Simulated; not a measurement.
# From HSE06 to G0W0: P (layers cut from the bulk crystal), part 2 of 2

How far does one-shot GW move the HSE06 gap of P (layers cut from the bulk crystal)?

HSE06, then G0W0 on it, plane waves, PAW. Known limits of the many-body steps: finite bands, screening cutoff and k mesh; no spin-orbit coupling in G0W0.

So far. Step 2 (The starting point: HSE06): Over mesh and listed points the gap is 1.410 eV, direct, at k = Γ.

In doubt: masses and optical values from hybrid runs of this build are listed as unsure (step 3), which bears on the screening that GW takes from such a start.

### Step 3. The quasiparticle correction

G0W0 replaces the xc potential by a self-energy built once from the orbitals of the start. Levels are corrected in the window of bands that the input names, at points of the mesh.

This step: G0W0 on HSE06, plane waves, PAW.

Input file input.yaml:

```yaml
crystal:
  lattice:
    - [4.4390622987, 0.0, 0.0]
    - [0.0, 3.2970572555, 0.0]
    - [0.0, 0.0, 27.4]
  atoms:
    - { symbol: P, position: [0.4175124655, 0.3983795, 0.4612794121] }
    - { symbol: P, position: [0.0824875345, 0.8983795, 0.4612794121] }
    - { symbol: P, position: [0.9175124655, 0.8983795, 0.5387205879] }
    - { symbol: P, position: [0.5824875345, 0.3983795, 0.5387205879] }
  periodic: [true, true, false]
kpoints:
  mp_grid: { grid: [6, 8, 1] }
hamiltonian:
  xc: hse06
scf:
  occupations: { method: fixed }
gw:
  n_empty_bands: 302
  ecut_chi: 48.0
  qp_bands: [v2, c2]
  qp_kpoints: band_edges
  screening: { model: contour_deformation }
```

Started as:

```bash
> dft run input.yaml --threads 2 --pin off --max-ram 92160MiB --backend cuda --events-out ev --progress --plain --runs-dir out --devices 1 --max-vram 13GiB  # rebuilt from the run's record
```

Numbers of over 12 decimals in the logs are rounded to 6 here.

The program printed:

```text
GPUs: using 1 of 1 available (devices: 1).
[...]
GPU FFT provider: cuFFT
GPU libraries: cuBLAS 13.8.2, cuFFT 12.4.0, cuSOLVER 12.3.4
Crystal: 4 atoms, lattice volume = 401.022 Å³
Basis set: ecut = 420 eV, 7891 PW (Γ)
Bands: 14, of which v1, the nominal top of the filled ones, is band 10 counted from 1 (9 counted from 0)
Symmetry: 8 space group operations
[...]
k-points: 20 of 48
[...]
GPU buffer pool allocated for 138240 grid points (all kernels)
[...]
SCF iter   1: F=—  HF=-3022.623389 eV  |F-HF|=—  |Δ(HF+E_count)|=         —  Δρ=1.25e-3  dr2=8.17e-3  ethr=1.77e-3  ⟨swp⟩=8.1  Hψ=1670  notcnv=0
[...]
SCF iter   4: F=-3022.623988 eV  HF=-3022.623960 eV  |F-HF|=2.80e-5  |Δ(HF+E_count)|=   6.08e-5  Δρ=1.17e-4  dr2=3.06e-5  ethr=1.07e-6  ⟨swp⟩=3.0  Hψ=779  notcnv=0
SCF 1 stopped early in 4 iterations: F = -3022.623988 eV  dr2 = 3.06e-5
[...]
GPU FFT provider: cuFFT
GPU libraries: cuBLAS 13.8.2, cuFFT 12.4.0, cuSOLVER 12.3.4
[...]
GPU buffer pool allocated for 138240 grid points (all kernels)
[...]
Frozen-core exchange: fock
SCF iter   1: F=—  HF=-3024.410862 eV  |F-HF|=—  |Δ(HF+E_count)|=         —  Δρ=1.80e-3  dr2=1.27e-2  ethr=1.53e-6  ⟨swp⟩=8.4  Hψ=1734  notcnv=0
[...]
SCF iter   6: F=-3024.414640 eV  HF=-3024.414641 eV  |F-HF|=1.49e-6  |Δ(HF+E_count)|=   1.32e-5  Δρ=1.33e-5  dr2=3.10e-6  ethr=1.19e-7  ⟨swp⟩=3.0  Hψ=844  notcnv=0
SCF 2 stopped early in 6 iterations: F = -3024.414640 eV  dr2 = 3.10e-6
[...]
hybrid outer 1: dexx = +1.081e-2 eV, tail = 9.36e-6 eV
GPU FFT provider: cuFFT
GPU libraries: cuBLAS 13.8.2, cuFFT 12.4.0, cuSOLVER 12.3.4
GPU buffer pool allocated for 138240 grid points (all kernels)
[...]
Frozen-core exchange: fock
SCF iter   1: F=—  HF=-3024.414684 eV  |F-HF|=—  |Δ(HF+E_count)|=         —  Δρ=9.81e-6  dr2=4.52e-7  ethr=2.34e-7  ⟨swp⟩=3.0  Hψ=680  notcnv=0
[...]
SCF iter   3: F=-3024.414684 eV  HF=-3024.414685 eV  |F-HF|=5.13e-8  |Δ(HF+E_count)|=   6.80e-7  Δρ=3.06e-6  dr2=7.11e-8  ethr=2.19e-10  ⟨swp⟩=5.0  Hψ=1052  notcnv=0  defer=7
SCF 3 converged in 3 iterations: F = -3024.414684 eV  dr2 = 7.11e-8
[...]
NSCF: frozen V_eff on 20 k-points
Exchange-term sweep: 0 of 20 (spin, k) points
Exchange-term sweep: 1 of 20 (spin, k) points
Exchange-term sweep: 2 of 20 (spin, k) points
Exchange-term sweep: 3 of 20 (spin, k) points
Exchange-term sweep: 4 of 20 (spin, k) points
Exchange-term sweep: 5 of 20 (spin, k) points
Exchange-term sweep: 6 of 20 (spin, k) points
Exchange-term sweep: 7 of 20 (spin, k) points
Exchange-term sweep: 8 of 20 (spin, k) points
Exchange-term sweep: 9 of 20 (spin, k) points
Exchange-term sweep: 10 of 20 (spin, k) points
Exchange-term sweep: 11 of 20 (spin, k) points
Exchange-term sweep: 12 of 20 (spin, k) points
Exchange-term sweep: 13 of 20 (spin, k) points
Exchange-term sweep: 14 of 20 (spin, k) points
Exchange-term sweep: 15 of 20 (spin, k) points
Exchange-term sweep: 16 of 20 (spin, k) points
Exchange-term sweep: 17 of 20 (spin, k) points
Exchange-term sweep: 18 of 20 (spin, k) points
Exchange-term sweep: 19 of 20 (spin, k) points
Exchange-term sweep: 20 of 20 (spin, k) points
G₀W₀ screening: q 1/20
[... further progress lines ...]
[...]
Free energy (F): -3024.414685 eV
Frozen-core exchange: fock
[...]
Internal energy: -3024.414685 eV  (E = F + TS)
E sigma→0 (E₀):  -3024.414685 eV
Fermi energy:    -5.347315 eV
[...]
--- Band table (eV; the first three rows and the last of 20) ---
  k-point 0: bands = [... 6 lower, -9.1392, -7.4015, -7.2744, -5.3473, -3.9521, -3.0715]
  k-point 1: bands = [... 6 lower, -10.0636, -8.1571, -7.3108, -5.4169, -3.7550, -2.0047]
  k-point 2: bands = [... 6 lower, -9.8299, -8.6030, -7.2299, -5.8658, -3.4023, -3.1785]
  k-point 19: bands = [... 6 lower, -10.7147, -10.7147, -6.8078, -6.8078, -2.1616, -2.1616]
  the weakly bound empty levels are not read free of the cell's end (exact_exchange)
  guard bands above this table: 2 of the run's 14 bands. The solve was not asked for them (output.publish_guard_bands: true or output.eigenvalues: true publishes all)
--- G₀W₀: contour deformation, 6 samples at zero and on the imaginary axis and 1 off it, 48 q-points, 302 empty bands' worth ---
  eigenvalues of the whole cell's RPA ε∞ on this k-mesh (on a slab, of 1 + 4πα/V) = 1.1542, 2.6676, 3.2118; static W/v taken at q = 0 is 0.557080
  gw.qp_kpoints: band_edges: 10 of 20 stored k-points solved, in 1 pass; an edge of the gap read off the rows below is read off those points alone
    valence top: of the k-points left out ik 11 came nearest to being solved in a further pass, in band 10 (counted from 1, as in the quasiparticle table): it holds the edge there only if its correction is more favourable than any solved in that band by at least 0.678 eV; those differ by 0.079 eV
    conduction bottom: of the k-points left out ik 4 came nearest to being solved in a further pass, in band 11 (counted from 1, as in the quasiparticle table): it holds the edge there only if its correction is more favourable than any solved in that band by at least 0.591 eV; those differ by 0.142 eV
    ik  band        ε_KS         Σx   Σc(E_QP)       V_xc       Z   E_QP_lin       E_QP  E_QP is
     0     9     -7.2744   -16.9768     1.6259   -15.4491  0.7598    -7.1764    -7.1761  root
     0    10     -5.3473   -15.3324     1.1529   -14.1369  0.7611    -5.3900    -5.3899  root
     0    11     -3.9521    -7.3698    -2.8743   -10.7665  0.7744    -3.4212    -3.4297  root
     0    12     -3.0715    -7.6376    -3.5248   -11.7686  0.7723    -2.4522    -2.4652  root
     1     9     -7.3108   -14.9833     1.8156   -13.0444  0.7388    -7.4346    -7.4341  root
     1    10     -5.4169   -15.6270     1.2280   -14.3692  0.7597    -5.4468    -5.4467  root
     1    11     -3.7550    -7.3274    -2.9461   -10.7987  0.7733    -3.2210    -3.2298  root
     1    12     -2.0047    -8.4332    -3.7006   -12.7631  0.7520    -1.3596    -1.3754  root
     2     9     -7.2299   -15.3929     1.8166   -13.4926  0.7417    -7.3138    -7.3136  root
     2    10     -5.8658   -15.7499     1.3627   -14.3590  0.7552    -5.8940    -5.8940  root
     2    11     -3.4023    -7.9353    -3.2846   -11.7947  0.7701    -2.8165    -2.8276  root
     2    12     -3.1785    -7.2587    -3.1492   -10.9407  0.7692    -2.6362    -2.6458  root
     3     9     -7.5583   -15.4871     1.8157   -13.6176  0.7353    -7.6122    -7.6121  root
     3    10     -6.7328   -15.5834     1.5749   -13.9655  0.7449    -6.7759    -6.7759  root
     3    11     -3.6365    -7.6586    -3.0873   -11.2752  0.7739    -3.0983    -3.1072  root
     3    12     -2.8469    -7.0408    -3.4877   -11.0566  0.7703    -2.3094    -2.3189  root
     5     9     -6.5939   -15.4495     1.5620   -13.8087  0.7495    -6.6728    -6.6726  root
     5    10     -6.2437   -14.9938     1.2948   -13.6373  0.7514    -6.3054    -6.3053  root
     5    11     -3.2092    -7.3382    -2.8923   -10.7346  0.7710    -2.6963    -2.7052  root
     5    12     -2.9251    -7.5161    -3.5826   -11.7029  0.7718    -2.3077    -2.3209  root
     9     9     -7.0742   -15.6458     1.7619   -13.8280  0.7415    -7.1302    -7.1301  root
     9    10     -7.0742   -15.6458     1.7619   -13.8280  0.7415    -7.1302    -7.1301  root
     9    11     -3.3776    -7.4108    -3.3139   -11.2654  0.7728    -2.8273    -2.8370  root
     9    12     -3.3776    -7.4108    -3.3139   -11.2654  0.7728    -2.8273    -2.8370  root
    10     9     -7.5368   -15.4022     1.8839   -13.4729  0.7251    -7.5825    -7.5822  root
    10    10     -5.6616   -15.9436     1.3166   -14.6160  0.7618    -5.6726    -5.6726  root
    10    11     -2.6723    -7.6789    -3.4347   -11.7062  0.7688    -2.0666    -2.0797  root
    10    12     -2.6251    -9.1586    -3.5651   -13.4088  0.7680    -1.9226    -1.9400  root
    13     9     -7.4560   -15.2514     1.8807   -13.2817  0.7342    -7.5452    -7.5450  root
    13    10     -6.5952   -15.6431     1.6579   -13.9273  0.7471    -6.6532    -6.6530  root
    13    11     -2.7455    -7.6797    -3.3897   -11.6263  0.7676    -2.1774    -2.1886  root
    13    12     -1.9237    -7.1286    -3.5676   -11.2479  0.7584    -1.3601    -1.3719  root
    16     9     -6.3512   -16.0516     1.4968   -14.5584  0.7558    -6.3476    -6.3476  root
    16    10     -6.3512   -16.0516     1.4968   -14.5584  0.7558    -6.3476    -6.3476  root
    16    11     -1.7565    -8.5285    -3.7536   -12.9279  0.7546    -1.0938    -1.1107  root
    16    12     -1.7565    -8.5285    -3.7536   -12.9279  0.7546    -1.0938    -1.1107  root
    19     9     -6.8078   -15.5831     1.7533   -13.7548  0.7433    -6.8830    -6.8828  root
    19    10     -6.8078   -15.5831     1.7533   -13.7548  0.7433    -6.8830    -6.8828  root
    19    11     -2.1616    -7.1630    -3.4702   -11.1884  0.7643    -1.5944    -1.6064  root
    19    12     -2.1616    -7.1630    -3.4702   -11.1884  0.7643    -1.5944    -1.6064  root
```

The job ended after 3.2 min (1 × NVIDIA H100 80GB HBM3 (shared by 6 runs) with 2 threads of AMD EPYC 7R13 (Zen 3), shared host; peak memory 2.8 GiB).

Numbers from this step:

* bands summed: 312
* plane waves in the screening matrix: 309
* q-points in the mesh: 48
* G0W0 gap over the corrected points: 1.960 eV
* k of the valence top: 0, 0, 0
* k of the conduction bottom: 0, 0, 0
* starting gap on the mesh: 1.395 eV
* Z at the valence top: 0.7611
* Z at the conduction bottom: 0.7744
* least direct G0W0 gap over the corrected points: 1.960 eV

Over 10 of 20 irreducible mesh points the G0W0 gap is 1.960 eV, direct, at k = Γ. The HSE06 gap of this run on the mesh is 1.395 eV. The two states that bound the G0W0 gap lie that far apart at the start, so the correction of the gap is 1.960 − 1.395 = +0.565 eV. The start of this run differs from the step before in mesh (4×6×1 and 6×8×1).

Labels follow the order of the start: v1 is the top filled band, c1 the lowest empty one; levels that stay degenerate share a row, the window can cut a multiplet, doubted levels are not marked in this list, bands outside the window were not corrected, and the list may be a part of the corrected levels. The levels before and after the correction (eV, zero at the valence-band top of each column):

```csv
,conduction bottom,valence top
HSE06,1.40,0.00
G0W0,1.96,0.00
```

```csv
,level,occupation,energy (eV)
HSE06,Γ v2,2,-1.927
HSE06,Γ v1,2,0.000
HSE06,Γ c1,0,1.395
HSE06,Γ c2,0,2.276
G0W0,Γ v2,2,-1.786
G0W0,Γ v1,2,0.000
G0W0,Γ c1,0,1.960
G0W0,Γ c2,0,2.925
```

The parts of the quasiparticle energy for the two states that bound the G0W0 gap, in eV on the run's own scale (QP = start + Σx + Σc − Vxc, with Σc at the quasiparticle energy):

```csv
edge,k,band,start,Σx,Σc,Vxc,Z,QP
valence top,Γ,10,−5.347,−15.332,1.153,−14.137,0.761,−5.390
conduction bottom,Γ,11,−3.952,−7.370,−2.874,−10.767,0.774,−3.430
```

For a hybrid start, Vxc holds its share of exact exchange.

### Step 4. Side by side

Each gap is the least one over the points named; times are wall times on shared hosts, not benchmarks. A G0W0 time includes the run's own self-consistent start. Runs with listed points see these and the mesh alone, so an edge that moves elsewhere is missed.

```csv
level,mesh,"files, cutoff","bands summed, screening",points,gap (eV),valence top,conduction bottom,least direct gap (eV),time
HSE06,4×6×1,"soft_2 PAW, 420 eV",-,mesh and listed points,1.410,Γ,Γ,1.410,17 s
G0W0@HSE06,6×8×1,"soft_2 PAW, 420 eV","312, 48 eV",10 of 20 irreducible mesh points,1.960,Γ,Γ,1.960,3.2 min
```

### Step 5. Summary of results

* HSE06 gap over mesh and listed points: 1.410 eV, direct, at k = Γ
* G0W0@HSE06 gap over 10 of 20 irreducible mesh points: 1.960 eV, direct, at k = Γ
* GW settings: 6×8×1 mesh, 302 empty bands, screening to 48 eV
* known limits: finite bands, screening cutoff and k mesh; no spin-orbit coupling in G0W0

**Reading.** Over 10 of 20 irreducible mesh points the G0W0 gap is 1.960 eV, direct, at k = Γ. The HSE06 gap of this run on the mesh is 1.395 eV. The two states that bound the G0W0 gap lie that far apart at the start, so the correction of the gap is 1.960 − 1.395 = +0.565 eV. The valence state moves by −5.390 − (−5.347) = −0.043 eV and the conduction state by −3.430 − (−3.952) = +0.522 eV, on the run's own scale; how far single levels stand from their limit in bands is not shown. Both edges that HSE06 shows over mesh and listed points lie at k points where levels were corrected. Levels at other points were not corrected, so a lower G0W0 gap elsewhere in the zone is not ruled out. No second run with other bands and screening cutoff is shown, so the distance to the basis limit is not known. On another start, G0W0@PBE runs of this series (6×8×1 mesh, soft_2 PAW; not shown as steps) give 1.430 eV with 117 bands and 24 eV, 1.397 eV with 312 bands and 48 eV, 1.511 eV with 661 bands and 80 eV and 1.553 eV with 1207 bands and 120 eV. The program doubts an edge level of G0W0@PBE with 117 bands (6×8×1, soft_2 PAW). The program doubts an edge level of G0W0@PBE with 1207 bands (6×8×1, soft_2 PAW). G0W0 on other starts in this series, not shown as steps and not all at these settings: 1.397 eV on PBE (6×8×1, soft_2 PAW, 312 bands, 48 eV). The G0W0 runs are scalar-relativistic. No pair of G0W0 runs that differ in the mesh alone is shown (6×8×1 is a supercell whose nearest images lie 26 Å apart), so the error from the mesh is not known here. G0W0 is shown with one set of atomic data (soft_2 PAW), so the error from the files is not known here.

[Paths, hosts, dates, memory and timing lines, banners, echoed tables and standing remarks are left out of the program output.]

[Logs are printed without paths, hosts, clocks, repeated set-up lines and the standing remarks that a program may print on its own settings, such as how far it seeks lower states.]

[Runs of the session that timed out or met a known fault of the program may be left out.]

[Cells called generated may have been cut or substituted from an entry of the Crystallography Open Database or the Materials Project.]

[Hosts, paths, dates, database ids (printed as entryN), source tags and the programs' standing remarks are cut or masked in the printed files.]
